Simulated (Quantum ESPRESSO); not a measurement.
# Tl (Thallium): phonons by level of theory

How much do the vibrations of Tl (Thallium) move from one level of theory to another?

Main program and level: Quantum ESPRESSO 7.5; DFT LDA, scalar-relativistic, plane waves, PseudoDojo norm-conserving pseudopotentials.

**1. The starting structure**

Symmetry: P6_3/mmc, No. 194, hexagonal system. The conventional cell has a = 3.456 Å, b = 3.456 Å, c = 5.525 Å, α = 90.00°, β = 90.00°, γ = 120.00°. Nearest to Tl lie 12 Tl at 3.41 to 3.46 Å.

**2. A probe with smearing**

Before anything dear is run, a loose run with smearing shows whether this is a metal and how far the cell is from rest.

Input file probe.in:

```
&CONTROL
  calculation = 'scf'
  prefix      = 'x'
  outdir      = './tmp'
  pseudo_dir  = './pseudo'
  tprnfor     = .true.
  tstress     = .true.
  verbosity   = 'high'
/
&SYSTEM
  ibrav       = 0
  nat         = 2
  ntyp        = 1
  ecutwfc     = 62.0
  occupations = 'smearing'
  smearing    = 'gaussian'
  degauss     = 0.01
/
&ELECTRONS
  conv_thr         = 1.0d-07
  mixing_beta      = 0.7
  electron_maxstep = 100
/
ATOMIC_SPECIES
 Tl    204.3800  Tl.upf
CELL_PARAMETERS angstrom
     3.456000000    0.000000000    0.000000000
    -1.728000000    2.992983800    0.000000000
     0.000000000    0.000000000    5.525000000
ATOMIC_POSITIONS crystal
 Tl     0.333333330   0.666666670   0.250000000
 Tl     0.666666670   0.333333330   0.750000000
K_POINTS automatic
 6 6 4 0 0 0
```

On the command line:

```console
OMP_NUM_THREADS=1 mpirun -n 4 pw.x -nk 4 -in probe.in > probe.out
```

The program printed:

```text
[banners, grids, parts of the stress and lines that vanish by symmetry left out]
Program PWSCF v.7.5
     Message from routine setup:
     using ibrav=0 with symmetry is DISCOURAGED, use correct ibrav instead
[...]
kinetic-energy cutoff     =      62.0000  Ry
     charge density cutoff     =     248.0000  Ry
     scf convergence threshold =      1.0E-07
[...]
Exchange-correlation= SLA  PW   NOGX NOGC
                           (   1   4   0   0   0   0   0)
[...]
24 Sym. Ops., with inversion, found (12 have fractional translation)
[...]
(     0          1          0      )
                  (     0          0          1      )
[...]
(  0.0000000  1.0000000  0.0000000 )
                  (  0.0000000  0.0000000  1.0000000 )
[...]
(     0         -1          0      )       (  0.0000000 )
[...]
(  0.0000000  0.0000000  1.0000000 )
[...]
(    -1          0          0      )
                  (     0          0          1      )
[...]
( -0.8660254 -0.5000000  0.0000000 )
                  (  0.0000000  0.0000000  1.0000000 )
[...]
number of k points=    21  Gaussian smearing, width (Ry)=  0.0100
[...]
End of self-consistent calculation
[...]
the Fermi energy is    10.4761 ev
!    total energy              =    -242.69883311 Ry
[...]
convergence has been achieved in   5 iterations
[...]
atom    1 type  1   force =    -0.00000000   -0.00000000    0.00000000
     atom    2 type  1   force =     0.00000000   -0.00000000    0.00000000
[...]
Total force =     0.000000     Total SCF correction =     0.000000
[...]
total   stress  (Ry/bohr**3)                   (kbar)     P=      -19.34
[...]
XML data file, charge density, pseudopotentials, collected wavefunctions

   JOB DONE.
```

Run time: 4.5 s. Hardware: 4 MPI ranks of Arm Neoverse V1, shared host; 18 s of CPU time.

This step gave:

| Property | Result |
| --- | --- |
| volume per atom | 28.57 Å³ |
| pressure | -1.933 GPa |
| gap on the k-mesh | 0 eV |

No gap opens on this mesh, so smearing is kept; the start stands at -1.9 GPa.

**3. Relaxing the cell and atoms**

The relaxation runs at a cutoff a fifth above that of the response, since stress converges more slowly with the basis than frequencies do. Forces and stress are brought to rest with tight thresholds.

Input file relax.in:

```
&CONTROL
  calculation   = 'vc-relax'
  prefix        = 'x'
  outdir        = './tmp'
  pseudo_dir    = './pseudo'
  tprnfor       = .true.
  tstress       = .true.
  forc_conv_thr = 2.0d-05
  etot_conv_thr = 1.0d-07
  nstep         = 40
/
&SYSTEM
  ibrav       = 0
  nat         = 2
  ntyp        = 1
  ecutwfc     = 74
  occupations = 'smearing'
  smearing    = 'mv'
  degauss     = 0.02
/
&ELECTRONS
  conv_thr         = 1.0d-11
  mixing_beta      = 0.7
  electron_maxstep = 100
/
&IONS
/
&CELL
  press_conv_thr = 0.2
/
ATOMIC_SPECIES
 Tl    204.3800  Tl.upf
CELL_PARAMETERS angstrom
     3.456000000    0.000000000    0.000000000
    -1.728000000    2.992983800    0.000000000
     0.000000000    0.000000000    5.525000000
ATOMIC_POSITIONS crystal
 Tl     0.333333330   0.666666670   0.250000000
 Tl     0.666666670   0.333333330   0.750000000
K_POINTS automatic
 12 12 8 0 0 0
```

On the command line:

```console
OMP_NUM_THREADS=1 mpirun -n 4 pw.x -nk 4 -in relax.in > relax.out
```

The program printed:

```text
[banners, grids, parts of the stress and lines that vanish by symmetry left out]
[banner, memory and clock lines left out]
Program PWSCF v.7.5

[...]
kinetic-energy cutoff     =      74.0000  Ry
     charge density cutoff     =     296.0000  Ry
     scf convergence threshold =      1.0E-11
[...]
energy convergence thresh.=      1.0E-07
     force convergence thresh. =      2.0E-05
     press convergence thresh. =      2.0E-01
     Exchange-correlation= SLA  PW   NOGX NOGC
                           (   1   4   0   0   0   0   0)
[...]
24 Sym. Ops., with inversion, found (12 have fractional translation)
[...]
number of k points=    95  Marzari-Vanderbilt smearing, width (Ry)=  0.0200
[...]
End of self-consistent calculation
[...]
the Fermi energy is    10.4157 ev
!    total energy              =    -242.70028621 Ry
[...]
convergence has been achieved in   8 iterations
[...]
atom    1 type  1   force =     0.00000000    0.00000000    0.00000000
     atom    2 type  1   force =    -0.00000000   -0.00000000    0.00000000
     Total force =     0.000000     Total SCF correction =     0.000000
[...]
total   stress  (Ry/bohr**3)                   (kbar)     P=      -18.71
[...]
number of bfgs steps    =   0
[...]
CELL_PARAMETERS (angstrom)
[...]
ATOMIC_POSITIONS (crystal)
Tl               0.3333333300        0.6666666700        0.2500000000
Tl               0.6666666700        0.3333333300        0.7500000000
[...]
New effective cutoffs (rho, wfc):  297.50   74.53
[...]
End of self-consistent calculation
[...]
the Fermi energy is    10.5575 ev
!    total energy              =    -242.70071758 Ry
[...]
convergence has been achieved in   5 iterations
[...]
atom    1 type  1   force =     0.00000000   -0.00000000    0.00000000
     atom    2 type  1   force =    -0.00000000    0.00000000    0.00000000
     Total force =     0.000000     Total SCF correction =     0.000000
[...]
total   stress  (Ry/bohr**3)                   (kbar)     P=      -15.47
[...]
number of bfgs steps    =   1
[...]
WARNING: bfgs curvature condition failed, Theta= 0.972
[...]
CELL_PARAMETERS (angstrom)
[...]
ATOMIC_POSITIONS (crystal)
Tl               0.3333333300        0.6666666700        0.2500000000
Tl               0.6666666700        0.3333333300        0.7500000000
[...]
New effective cutoffs (rho, wfc):  300.45   75.35
[...]
End of self-consistent calculation
[...]
the Fermi energy is    10.7698 ev
!    total energy              =    -242.70119624 Ry
[...]
convergence has been achieved in   7 iterations
[...]
atom    1 type  1   force =     0.00000000    0.00000000   -0.00000000
     atom    2 type  1   force =     0.00000000    0.00000000   -0.00000000
     Total force =     0.000000     Total SCF correction =     0.000000
[...]
total   stress  (Ry/bohr**3)                   (kbar)     P=      -10.34
[...]
number of bfgs steps    =   2
[...]
CELL_PARAMETERS (angstrom)
[...]
ATOMIC_POSITIONS (crystal)
[...]
New effective cutoffs (rho, wfc):  305.44   76.62
[...]
End of self-consistent calculation
[...]
the Fermi energy is    11.0867 ev
[...]
total   stress  (Ry/bohr**3)                   (kbar)     P=        0.47
[...]
number of bfgs steps    =  13
[...]
CELL_PARAMETERS (angstrom)
[...]
ATOMIC_POSITIONS (crystal)
[...]
New effective cutoffs (rho, wfc):  323.89   81.46
[...]
the Fermi energy is    11.1178 ev
!    total energy              =    -242.70169031 Ry
[...]
convergence has been achieved in   6 iterations
[...]
atom    1 type  1   force =    -0.00000000   -0.00000000   -0.00000000
     atom    2 type  1   force =    -0.00000000   -0.00000000   -0.00000000
     Total force =     0.000000     Total SCF correction =     0.000000
[...]
total   stress  (Ry/bohr**3)                   (kbar)     P=        0.22
[...]
number of bfgs steps    =  14
[...]
CELL_PARAMETERS (angstrom)
[...]
ATOMIC_POSITIONS (crystal)
[...]
New effective cutoffs (rho, wfc):  321.91   80.94
[...]
the Fermi energy is    11.1218 ev
!    total energy              =    -242.70169434 Ry
[...]
convergence has been achieved in   6 iterations
[...]
atom    1 type  1   force =     0.00000000   -0.00000000   -0.00000000
     atom    2 type  1   force =     0.00000000    0.00000000    0.00000000
     Total force =     0.000000     Total SCF correction =     0.000000
[...]
total   stress  (Ry/bohr**3)                   (kbar)     P=        0.03
[...]
number of bfgs steps    =  15
[...]
CELL_PARAMETERS (angstrom)
[...]
ATOMIC_POSITIONS (crystal)
[...]
New effective cutoffs (rho, wfc):  322.09   80.99
[...]
End of self-consistent calculation
[...]
the Fermi energy is    11.1197 ev
!    total energy              =    -242.70169441 Ry
[...]
convergence has been achieved in   5 iterations
[...]
atom    1 type  1   force =     0.00000000    0.00000000    0.00000000
     atom    2 type  1   force =    -0.00000000   -0.00000000   -0.00000000
     Total force =     0.000000     Total SCF correction =     0.000000
[...]
total   stress  (Ry/bohr**3)                   (kbar)     P=        0.01
[...]
bfgs converged in  17 scf cycles and  16 bfgs steps
[...]
End of BFGS Geometry Optimization
     Final enthalpy           =    -242.7016944081 Ry
     File ./tmp/x.bfgs deleted, as requested
[...]
CELL_PARAMETERS (angstrom)
[...]
ATOMIC_POSITIONS (crystal)
Tl               0.3333333300        0.6666666700        0.2500000000
Tl               0.6666666700        0.3333333300        0.7500000000
[...]
Final scf calculation at the relaxed structure.
[...]
kinetic-energy cutoff     =      74.0000  Ry
     charge density cutoff     =     296.0000  Ry
     scf convergence threshold =      1.0E-13
[...]
press convergence thresh. =      2.0E-01
     Exchange-correlation= SLA  PW   NOGX NOGC
                           (   1   4   0   0   0   0   0)
[...]
24 Sym. Ops., with inversion, found (12 have fractional translation)
[...]
number of k points=    95  Marzari-Vanderbilt smearing, width (Ry)=  0.0200
[...]
c_bands:  1 eigenvalues not converged
     c_bands:  2 eigenvalues not converged
     c_bands:  1 eigenvalues not converged
     c_bands:  1 eigenvalues not converged
     c_bands:  1 eigenvalues not converged
     c_bands:  1 eigenvalues not converged
     c_bands:  1 eigenvalues not converged
     c_bands:  1 eigenvalues not converged
[...]
End of self-consistent calculation
[...]
the Fermi energy is    11.1197 ev
!    total energy              =    -242.70169305 Ry
[...]
convergence has been achieved in   9 iterations
[...]
atom    1 type  1   force =    -0.00000000   -0.00000000   -0.00000000
     atom    2 type  1   force =     0.00000000    0.00000000    0.00000000
     Total force =     0.000000     Total SCF correction =     0.000000
[...]
total   stress  (Ry/bohr**3)                   (kbar)     P=        0.02
[...]
XML data file, charge density, pseudopotentials, collected wavefunctions
```

Run time: 5.4 min. Hardware: 4 MPI ranks.

Step by step:

```csv
step,energy less that of the first step (eV),largest force (eV/Å),volume (Å³)
1,0.0000,0.0000,57.15
2,-0.0059,0.0000,56.61
3,-0.0124,0.0000,55.81
4,-0.0170,0.0000,54.67
5,-0.0173,0.0000,54.37
6,-0.0173,0.0000,54.36
7,-0.0174,0.0000,54.36
8,-0.0174,0.0000,54.36
9,-0.0175,0.0000,54.37
10,-0.0177,0.0000,54.37
11,-0.0179,0.0000,54.38
12,-0.0182,0.0000,54.40
13,-0.0186,0.0000,54.42
14,-0.0191,0.0000,54.45
15,-0.0191,0.0000,54.53
16,-0.0192,0.0000,54.52
17,-0.0192,0.0000,54.53
18,-0.0191,0.0000,54.53
```

```csv
"conventional cell, symmetrised",before,after,change
a (Å),3.456,3.454,-0.1 %
b (Å),3.456,3.454,-0.1 %
c (Å),5.525,5.279,-4.4 %
volume (Å³/atom),28.57,27.27,-4.6 %
```

Final coordinates:

```xyz
2
Lattice="3.4535 0.0000 0.0000 -1.7268 2.9908 0.0000 0.0000 0.0000 5.2794" Properties=species:S:1:pos:R:3 pbc="T T T"
Tl    0.0000    1.9939    1.3198
Tl    1.7268    0.9969    3.9595
```

The last row of the table of steps is pw.x's closing run on a basis chosen anew for the final cell, so its energy can jump.

Numbers from this step:

- volume per atom: 27.27 Å³
- pressure: 0.002 GPa

The volume changes by -4.6 % from the cell with which this run began.

**4. Ground state**

Perturbation theory inherits every error of the wavefunctions, so the threshold is set near the limit of the arithmetic. Smearing stays on, as the first look found no gap above 0.3 eV.

Input file scf.in:

```
&CONTROL
  calculation = 'scf'
  prefix      = 'x'
  outdir      = './tmp'
  pseudo_dir  = './pseudo'
  tprnfor     = .true.
  tstress     = .true.
/
&SYSTEM
  ibrav       = 0
  nat         = 2
  ntyp        = 1
  ecutwfc     = 62.0
  occupations = 'smearing'
  smearing    = 'mv'
  degauss     = 0.02
/
&ELECTRONS
  conv_thr         = 1.0d-12
  mixing_beta      = 0.7
  electron_maxstep = 100
/
ATOMIC_SPECIES
 Tl    204.3800  Tl.upf
CELL_PARAMETERS angstrom
     3.453518937    0.000000000    0.000000000
    -1.726759468    2.990835132    0.000000000
     0.000000000    0.000000000    5.279381847
ATOMIC_POSITIONS crystal
 Tl     0.333333333   0.666666667   0.250000000
 Tl     0.666666667   0.333333333   0.750000000
K_POINTS automatic
 12 12 8 0 0 0
```

On the command line:

```console
OMP_NUM_THREADS=1 mpirun -n 4 pw.x -nk 4 -in scf.in > scf.out
```

The program printed:

```text
[banners, grids, parts of the stress and lines that vanish by symmetry left out]
[banner, memory and clock lines left out]
Program PWSCF v.7.5

[...]
kinetic-energy cutoff     =      62.0000  Ry
     charge density cutoff     =     248.0000  Ry
     scf convergence threshold =      1.0E-12
[...]
Exchange-correlation= SLA  PW   NOGX NOGC
                           (   1   4   0   0   0   0   0)
[...]
24 Sym. Ops., with inversion, found (12 have fractional translation)
[...]
number of k points=    95  Marzari-Vanderbilt smearing, width (Ry)=  0.0200
[...]
End of self-consistent calculation
[...]
the Fermi energy is    11.1198 ev
!    total energy              =    -242.70162252 Ry
[...]
convergence has been achieved in   8 iterations
[...]
atom    1 type  1   force =     0.00000000    0.00000000    0.00000000
     atom    2 type  1   force =     0.00000000    0.00000000    0.00000000
     Total force =     0.000000     Total SCF correction =     0.000000
[...]
total   stress  (Ry/bohr**3)                   (kbar)     P=       -0.30
[...]
XML data file, charge density, pseudopotentials, collected wavefunctions
```

The job ended after 22 s (4 MPI ranks).

Read from the output:

| Property | Result |
| --- | --- |
| pressure | -0.03 GPa |

The cell stands at -0.03 GPa, close enough for phonons.

[end of part 1 of 4]

[Host names and launcher messages were left out of these logs when they were recorded.]

[Logs are printed without paths, hosts, clocks, repeated set-up lines and the standing remarks that a program may print on its own settings, such as how far it seeks lower states.]

[Hosts, paths, dates, database ids (printed as entryN), source tags and the programs' standing remarks are cut or masked in the printed files.]
